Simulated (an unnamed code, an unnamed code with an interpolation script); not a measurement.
# Settings in Wannier-interpolated G0W0: Na2H4Pt (I4/mmm), part 2 of 2

Wanted: errors and cost of interpolated bands of Na2H4Pt (I4/mmm) under coarser or faulty settings.

unnamed code; maximally localised Wannier functions, LDA, plane waves, PAW; PAW set soft_1. Known limits of the many-body steps: not at the basis limit; no spin polarisation; d states lean on the start; no spin-orbit coupling; coarse k mesh.

So far. Step 4 (Wannier model on 8×8×8): Near the gap the model misses directly solved bands by 3.9 meV r.m.s. and by 45 meV at most in the window tested. This tests the starting bands, not the corrections carried with them.

**5. Wannier model on 4×4×4**

input.yaml reads:

```yaml
crystal:
  lattice:
    - [-2.635, 2.635, 3.4]
    - [2.635, -2.635, 3.4]
    - [2.635, 2.635, -3.4]
  atoms:
    - { symbol: Na, position: [0.75, 0.25, 0.5] }
    - { symbol: Na, position: [0.25, 0.75, 0.5] }
    - { symbol: H, position: [0.214, 0.214, 0.428] }
    - { symbol: H, position: [0.214, 0.786, 0.0] }
    - { symbol: H, position: [0.786, 0.786, 0.572] }
    - { symbol: H, position: [0.786, 0.214, 0.0] }
    - { symbol: Pt, position: [0.0, 0.0, 0.0] }
kpoints:
  mp_grid: { grid: [4, 4, 4] }
hamiltonian:
  xc: lda
  pseudopotentials: { kind: paw, paw: { folder: soft_1 }, xc_functional: pbe }
scf:
  occupations: { method: fixed }
  n_extra_bands: 50
output:
  wannier:
    kmesh: [4, 4, 4]
    projections:
      - { species: H, l: s, shell: 1 }
      - { species: Na, l: s, shell: 3 }
      - { species: Pt, l: s, shell: 6 }
      - { species: Pt, l: d, shell: 5 }
    minimise: true
    write_hr: true
    seedname: w
    conv_tol: 1.0e-06
    max_iter: 20000
    stability_check: false
    disentanglement:
      window: [-3.74, 20.38]
      frozen_window: [-3.74, 6.29]
      conv_tol: 1.0e-08
```

The run is started by

```console
dft run input.yaml --threads 8 --pin off --max-ram 18432MiB --backend cpu --events-out ev --progress --plain --runs-dir out
```

Numbers of over 12 decimals in the logs are rounded to 6 here.

What it wrote:

```text
scf.n_extra_bands = 50 over 20 filled bands (N_el = 40.0): the run solves 70 bands
Engine: dft, x86_64-unknown-linux-gnu
Pseudopotentials: kind: paw
Pseudopotential: Na, paw, valence charge 9, recommended cutoff 420 eV (normal), soft_1/Na.paw
Pseudopotential: H, paw, valence charge 1, recommended cutoff 420 eV (normal), soft_1/H.paw
Pseudopotential: Pt, paw, valence charge 18, recommended cutoff 420 eV (normal), soft_1/Pt.paw
Functional definition: SPW92
  exchange = slater_x
  correlation = pw_c
Crystal: 7 atoms, lattice volume = 94.428 Å³
Basis set: ecut = 420 eV, 1819 PW (Γ)
Bands: 70, of which v1, the nominal top of the filled ones, is band 20 counted from 1 (19 counted from 0)
Symmetry: 16 space group operations
Space group: I4/mmm (ITA 139), of the structure as read, at distance tolerance 4.6e-5 Å
k-points: 13 of 64
Non-local potential: Na, projectors of the file, l = 0: 3, l = 1: 2, l = 2: 1
Non-local potential: H, projectors of the file, l = 0: 2, l = 1: 1
Non-local potential: Pt, projectors of the file, l = 0: 3, l = 1: 2, l = 2: 2, l = 3: 1
PAW form: soft (Blöchl's): semilocal exchange-correlation on the pseudo side does not see the compensation charge
PAW frozen core: Na, regenerated for the run's functional, and the local potential with it (the file was generated under x = pbe(κ = 0.804, μ = 0.219515), c = pbe(β = 0.066725))
PAW frozen core: Pt, regenerated for the run's functional, and the local potential with it (the file was generated under x = pbe(κ = 0.804, μ = 0.219515), c = pbe(β = 0.066725))
PAW one-centre angular grid: Na, 110 points (default); XC on 64 Gauss nodes
[...]
SCF converged after 10 iterations
Free energy (F): -15244.403622 eV
Harris-Foulkes:  -15244.403622 eV  (|F-HF|=2.81e-9)
Internal energy: -15244.403622 eV  (E = F + TS)
E sigma→0 (E₀):  -15244.403622 eV
Fermi energy:    2.291855 eV
--- Per-component energies (eV) ---
  E_band       = -892.011833
  E_kinetic    = 878.314218
  E_local      = -6042.288662  (includes V_loc(G=0)·N_el)
  E_nonlocal   = 770.508524
  E_hartree    = 2219.707007
  E_xc         = -339.165608
  E_vxc        = -411.974840  (∫ρ·V_xc dr)
  E_paw        = -9758.880867  (= ΣΔE_a)
  E_vpaw       = -525.985308  (= ΣTr[D̂ρ^β])
  E_aug_tail   = -0.002813  (compensation charges beyond the density's cutoff)
  E_ewald      = -2973.341108
  E_core_change = 0.745688  (= ΣΔE_core)
  E_smearing   = -0.000000  (= −TS)
  E_closure    = -0.000000  (closes the sum)
  Σ components = -15244.403622   (vs F -15244.403622, Δ=0.00e0)
--- Band table (eV; the first three rows and the last of 13) ---
  k-point 0: bands = [... 16 lower, 1.5559, 1.6476, 1.9494, 1.9494, 8.4723, 8.7041, 9.5445, 10.2849, ... 46 higher]
  k-point 1: bands = [... 16 lower, 1.4871, 1.6678, 1.7550, 2.1883, 7.2886, 7.3972, 9.7112, 9.9186, ... 46 higher]
  k-point 2: bands = [... 16 lower, 1.4182, 1.4754, 1.7973, 1.9920, 6.3317, 6.4620, 9.4261, 10.6318, ... 46 higher]
  k-point 12: bands = [... 16 lower, 1.2351, 1.7918, 1.7918, 2.2898, 4.2909, 6.8694, 8.5042, 10.5555, ... 46 higher]
Error: <dir> a combination of the trial orbitals is all but absent from the optimal subspace at ik = 2: its weight there is 2.7e-15 of the largest combination's or less, which the computation cannot tell from zero, so that the projections give no starting gauge (the trial orbitals are those of output.wannier.projections, and ik = 2 is k-point 3 of the .win and .amn files); move output.wannier.disentanglement.frozen_window, whose bands are always kept in the subspace
```

Elapsed: 2.8 s, on 8 threads of AMD EPYC 7B13 (Zen 3), shared host; peak memory 0.59 GiB.

The run ended with an error after its SCF cycle had converged; no result of it is taken.

The program's message: “Error: <dir> a combination of the trial orbitals is all but absent from the optimal subspace at ik = 2: its weight there is 2.7e-15 of the largest combination's or less, which the computation cannot t …”

**6. A faulty Wannier input**

input.yaml: that of step 5 with these lines changed.

```diff
@@ -37,3 +37,3 @@
       window: [-3.74, 20.38]
-      frozen_window: [-3.74, 6.29]
+      frozen_window: [-3.74, 19.88]
       conv_tol: 1.0e-08
```

What it wrote:

```text
scf.n_extra_bands = 50 over 20 filled bands (N_el = 40.0): the run solves 70 bands
Engine: dft, x86_64-unknown-linux-gnu
Pseudopotentials: kind: paw
Pseudopotential: Na, paw, valence charge 9, recommended cutoff 420 eV (normal), soft_1/Na.paw
Pseudopotential: H, paw, valence charge 1, recommended cutoff 420 eV (normal), soft_1/H.paw
Pseudopotential: Pt, paw, valence charge 18, recommended cutoff 420 eV (normal), soft_1/Pt.paw
Functional definition: SPW92
  exchange = slater_x
  correlation = pw_c
Crystal: 7 atoms, lattice volume = 94.428 Å³
Basis set: ecut = 420 eV, 1819 PW (Γ)
Bands: 70, of which v1, the nominal top of the filled ones, is band 20 counted from 1 (19 counted from 0)
Symmetry: 16 space group operations
Space group: I4/mmm (ITA 139), of the structure as read, at distance tolerance 4.6e-5 Å
k-points: 13 of 64
Non-local potential: Na, projectors of the file, l = 0: 3, l = 1: 2, l = 2: 1
Non-local potential: H, projectors of the file, l = 0: 2, l = 1: 1
Non-local potential: Pt, projectors of the file, l = 0: 3, l = 1: 2, l = 2: 2, l = 3: 1
PAW form: soft (Blöchl's): semilocal exchange-correlation on the pseudo side does not see the compensation charge
PAW frozen core: Na, regenerated for the run's functional, and the local potential with it (the file was generated under x = pbe(κ = 0.804, μ = 0.219515), c = pbe(β = 0.066725))
PAW frozen core: Pt, regenerated for the run's functional, and the local potential with it (the file was generated under x = pbe(κ = 0.804, μ = 0.219515), c = pbe(β = 0.066725))
PAW one-centre angular grid: Na, 110 points (default); XC on 64 Gauss nodes
[...]
SCF converged after 10 iterations
Free energy (F): -15244.403622 eV
Harris-Foulkes:  -15244.403622 eV  (|F-HF|=2.81e-9)
Internal energy: -15244.403622 eV  (E = F + TS)
E sigma→0 (E₀):  -15244.403622 eV
Fermi energy:    2.291855 eV
--- Per-component energies (eV) ---
  E_band       = -892.011833
  E_kinetic    = 878.314218
  E_local      = -6042.288662  (includes V_loc(G=0)·N_el)
  E_nonlocal   = 770.508524
  E_hartree    = 2219.707007
  E_xc         = -339.165608
  E_vxc        = -411.974840  (∫ρ·V_xc dr)
  E_paw        = -9758.880867  (= ΣΔE_a)
  E_vpaw       = -525.985308  (= ΣTr[D̂ρ^β])
  E_aug_tail   = -0.002813  (compensation charges beyond the density's cutoff)
  E_ewald      = -2973.341108
  E_core_change = 0.745688  (= ΣΔE_core)
  E_smearing   = -0.000000  (= −TS)
  E_closure    = -0.000000  (closes the sum)
  Σ components = -15244.403622   (vs F -15244.403622, Δ=0.00e0)
--- Band table (eV; the first three rows and the last of 13) ---
  k-point 0: bands = [... 16 lower, 1.5559, 1.6476, 1.9494, 1.9494, 8.4723, 8.7041, 9.5445, 10.2849, ... 46 higher]
  k-point 1: bands = [... 16 lower, 1.4871, 1.6678, 1.7550, 2.1883, 7.2886, 7.3972, 9.7112, 9.9186, ... 46 higher]
  k-point 2: bands = [... 16 lower, 1.4182, 1.4754, 1.7973, 1.9920, 6.3317, 6.4620, 9.4261, 10.6318, ... 46 higher]
  k-point 12: bands = [... 16 lower, 1.2351, 1.7918, 1.7918, 2.2898, 4.2909, 6.8694, 8.5042, 10.5555, ... 46 higher]
WARN: one of the run's output files is refused, and neither it nor the files that depend on it are written in full: <dir> frozen window holds 24 > num_wann = 12 bands at ik = 0 (ik counts from 0, the k-points of the .win, .mmn and .eig files from 1)
Error: <dir> frozen window holds 24 > num_wann = 12 bands at ik = 0 (ik counts from 0, the k-points of the .win, .mmn and .eig files from 1)
```

It took 2.7 s on 8 threads; peak memory 0.59 GiB.

The run ended with an error after its SCF cycle had converged; no result of it is taken.

The program's message: “Error: <dir> frozen window holds 24 > num_wann = 12 bands at ik = 0 (ik counts from 0, the k-points of the .win, .mmn and .eig files from 1)”

The fault put into this input: a frozen window with more states than functions.

**7. G0W0: 4×4×4 mesh, 393 empty bands, screening to 150 eV, PAW set soft_1 files**

G0W0 replaces the xc potential by the self-energy, built once from these orbitals. Only a window of levels is corrected, while the sums run over the empty bands that the input names.

This step: G0W0 on LDA, plane waves, PAW; PAW set soft_1.

input.yaml, the sections that differ from step 6:

```yaml
scf:
  occupations: { method: fixed }
gw:
  n_empty_bands: 393
  ecut_chi: 150.0
  qp_bands: [v8, c1]
  screening: { model: contour_deformation }
# crystal, kpoints, hamiltonian: as in step 6
# output: removed
```

What it wrote:

```text
[...]
Crystal: 7 atoms, lattice volume = 94.428 Å³
Basis set: ecut = 420 eV, 1819 PW (Γ)
Bands: 27, of which v1, the nominal top of the filled ones, is band 20 counted from 1 (19 counted from 0)
Symmetry: 16 space group operations
[...]
k-points: 13 of 64
[...]
0    20      1.9495   -16.0195     2.1145   -12.5271  0.7649     0.5213     0.5716  root
[...]
12    18      1.7919   -29.2398     3.9005   -24.3376  0.7246     0.7571     0.7902  root
    12    19      1.7919   -29.2398     3.9005   -24.3376  0.7246     0.7571     0.7902  root
    12    20      2.2899   -24.5653     2.7169   -20.8556  0.7373     1.2672     1.2971  root
    12    21      4.2910    -5.1027    -2.8748    -8.6807  0.8107     5.0014     4.9942  root
[key lines of the parts left out:]
SCF converged after 10 iterations
Free energy (F): -15244.403622 eV
Fermi energy:    2.291953 eV
```

Wall time 2 min (8 threads); peak memory 2.4 GiB; 14 min of CPU time.

The G0W0 gap on the mesh is 3.697 eV.

**8. G0W0: 2×2×2 mesh, 393 empty bands, screening to 150 eV, PAW set soft_1 files**

input.yaml: that of step 7 with these lines changed.

```diff
@@ -14,3 +14,3 @@
 kpoints:
-  mp_grid: { grid: [4, 4, 4] }
+  mp_grid: { grid: [2, 2, 2] }
 hamiltonian:
```

What it wrote:

```text
[...]
Crystal: 7 atoms, lattice volume = 94.428 Å³
Basis set: ecut = 420 eV, 1819 PW (Γ)
Bands: 27, of which v1, the nominal top of the filled ones, is band 20 counted from 1 (19 counted from 0)
Symmetry: 16 space group operations
[...]
k-points: 4 of 8
[...]
0    20      1.9628   -16.2309     2.3730   -12.5289  0.7486     0.5436     0.6338  root
[...]
3    18      1.7893   -29.3694     4.0285   -24.3441  0.7169     0.7465     0.7925  root
     3    19      1.7893   -29.3694     4.0285   -24.3441  0.7169     0.7465     0.7925  root
     3    20      2.2810   -24.7492     2.9011   -20.8569  0.7286     1.2462     1.2898  root
     3    21      4.2909    -4.8093    -3.2019    -8.6832  0.7883     4.9772     4.9629  root
[key lines of the parts left out:]
SCF converged after 10 iterations
Free energy (F): -15244.386258 eV
Fermi energy:    2.281038 eV
```

It took 8.3 s on 8 threads; peak memory 1.3 GiB; 52 s of CPU time.

The G0W0 gap on the mesh is 3.673 eV.

**9. G0W0: 4×4×4 mesh, 183 empty bands, screening to 90 eV, PAW set soft_1 files**

input.yaml: that of step 8 with these lines changed.

```diff
@@ -14,3 +14,3 @@
 kpoints:
-  mp_grid: { grid: [2, 2, 2] }
+  mp_grid: { grid: [4, 4, 4] }
 hamiltonian:
@@ -21,4 +21,4 @@
 gw:
-  n_empty_bands: 393
-  ecut_chi: 150.0
+  n_empty_bands: 183
+  ecut_chi: 90
   qp_bands: [v8, c1]
```

What it wrote:

```text
[...]
Crystal: 7 atoms, lattice volume = 94.428 Å³
Basis set: ecut = 420 eV, 1819 PW (Γ)
Bands: 27, of which v1, the nominal top of the filled ones, is band 20 counted from 1 (19 counted from 0)
Symmetry: 16 space group operations
[...]
k-points: 13 of 64
[...]
0    20      1.9495   -16.0195     2.2777   -12.5271  0.7669     0.6980     0.7348  root
[...]
12    18      1.7919   -29.2398     4.0720   -24.3376  0.7273     0.9400     0.9617  root
    12    19      1.7919   -29.2398     4.0720   -24.3376  0.7273     0.9400     0.9617  root
    12    20      2.2899   -24.5653     2.8734   -20.8556  0.7392     1.4332     1.4536  root
    12    21      4.2910    -5.1027    -2.8348    -8.6807  0.8111     5.0424     5.0342  root
[key lines of the parts left out:]
SCF converged after 10 iterations
Free energy (F): -15244.403622 eV
Fermi energy:    2.291953 eV
```

Elapsed: 27 s, on 8 threads; peak memory 1 GiB; 2.9 min of CPU time.

The G0W0 gap on the mesh is 3.581 eV.

**10. G0W0: 4×4×4 mesh, 393 empty bands, screening to 150 eV, plasmon pole, PAW set soft_1 files**

input.yaml: that of step 9 with these lines changed.

```diff
@@ -21,5 +21,5 @@
 gw:
-  n_empty_bands: 183
-  ecut_chi: 90
+  n_empty_bands: 393
+  ecut_chi: 150.0
   qp_bands: [v8, c1]
-  screening: { model: contour_deformation }
+  screening: { model: godby_needs }
```

What it wrote:

```text
[...]
Crystal: 7 atoms, lattice volume = 94.428 Å³
Basis set: ecut = 420 eV, 1819 PW (Γ)
Bands: 27, of which v1, the nominal top of the filled ones, is band 20 counted from 1 (19 counted from 0)
Symmetry: 16 space group operations
[...]
k-points: 13 of 64
[...]
0    20      1.9495   -16.0195     2.0177   -12.5271  0.8015     0.4594     0.4748  root
[...]
12    18      1.7919   -29.2398     3.9170   -24.3376  0.7703     0.7977     0.8067  root
    12    19      1.7919   -29.2398     3.9170   -24.3376  0.7703     0.7977     0.8067  root
    12    20      2.2899   -24.5653     2.7123   -20.8556  0.7821     1.2858     1.2925  root
    12    21      4.2910    -5.1027    -2.8865    -8.6807  0.8363     4.9851     4.9825  root
[key lines of the parts left out:]
SCF converged after 10 iterations
Free energy (F): -15244.403622 eV
Fermi energy:    2.291953 eV
```

It took 2.5 min on 8 threads; peak memory 2.4 GiB; 19 min of CPU time.

The G0W0 gap on the mesh is 3.690 eV.

**11. Interpolated results**

Times are wall times on 8 threads of AMD EPYC 7B13 (Zen 3), shared host, good to a factor of about two.

```csv
GW mesh,empty bands,cutoff (eV),frequency,gap on mesh (eV),gap over zone (eV),direct gap (eV),valence width (eV),GW time
4×4×4,393,150,contour deformation,3.697,3.670,3.697,6.021,2 min
2×2×2,393,150,contour deformation,3.673,3.596,3.664,6.046,8.3 s
4×4×4,183,90,contour deformation,3.581,3.554,3.581,6.050,27 s
4×4×4,393,150,plasmon pole,3.690,3.666,3.690,6.265,2.5 min
```

**12. Results**

* 4×4×4 mesh, 393 empty bands, screening to 150 eV, PAW set soft_1 files: 3.67 eV
* 2×2×2 mesh, 393 empty bands, screening to 150 eV, PAW set soft_1 files: 3.60 eV
* 4×4×4 mesh, 183 empty bands, screening to 90 eV, PAW set soft_1 files: 3.55 eV
* 4×4×4 mesh, 393 empty bands, screening to 150 eV, plasmon pole, PAW set soft_1 files: 3.67 eV

**Reading.** The largest change, −0.12 eV in the gap over the zone, comes with 4×4×4 mesh, 183 empty bands, screening to 90 eV, PAW set soft_1 files. The first run is a reference, not a converged one, and where a row moves several settings no single cause can be named. Rows on another GW mesh add that mesh's corrections to the bands of the one model. With 2×2×2 mesh, 393 empty bands, screening to 150 eV, PAW set soft_1 files the gap over the zone moves by −0.07 eV and that on the mesh by −0.02 eV. With 4×4×4 mesh, 183 empty bands, screening to 90 eV, PAW set soft_1 files the gap over the zone moves by −0.12 eV and that on the mesh by −0.12 eV. With 4×4×4 mesh, 393 empty bands, screening to 150 eV, plasmon pole, PAW set soft_1 files the gap over the zone moves by −0.004 eV and that on the mesh by −0.01 eV. Gaps over the zone and on the mesh differ where an edge lies off the mesh, or where a GW run starts from another density: the starting gap over the zone is 1.976 eV, on the GW meshes it is 1.999 eV and 2.010 eV. The runs have no spin polarisation. For a closed low-spin shell that is the natural state; where a d or f shell is open it is a constraint, and the gap is then not the crystal's own. With d states at the gap, one-shot GW leans hard on its start. The many-body steps are scalar-relativistic: spin-orbit coupling is not in them.

[Paths, hosts, dates, memory and timing lines, banners, echoed tables and standing remarks are left out of the program output.]

[Logs are printed without paths, hosts, clocks, repeated set-up lines and the standing remarks that a program may print on its own settings, such as how far it seeks lower states.]

[Runs of the session that timed out or met a known fault of the program may be left out.]

[Hosts, paths, dates, database ids (printed as entryN), source tags and the programs' standing remarks are cut or masked in the printed files.]
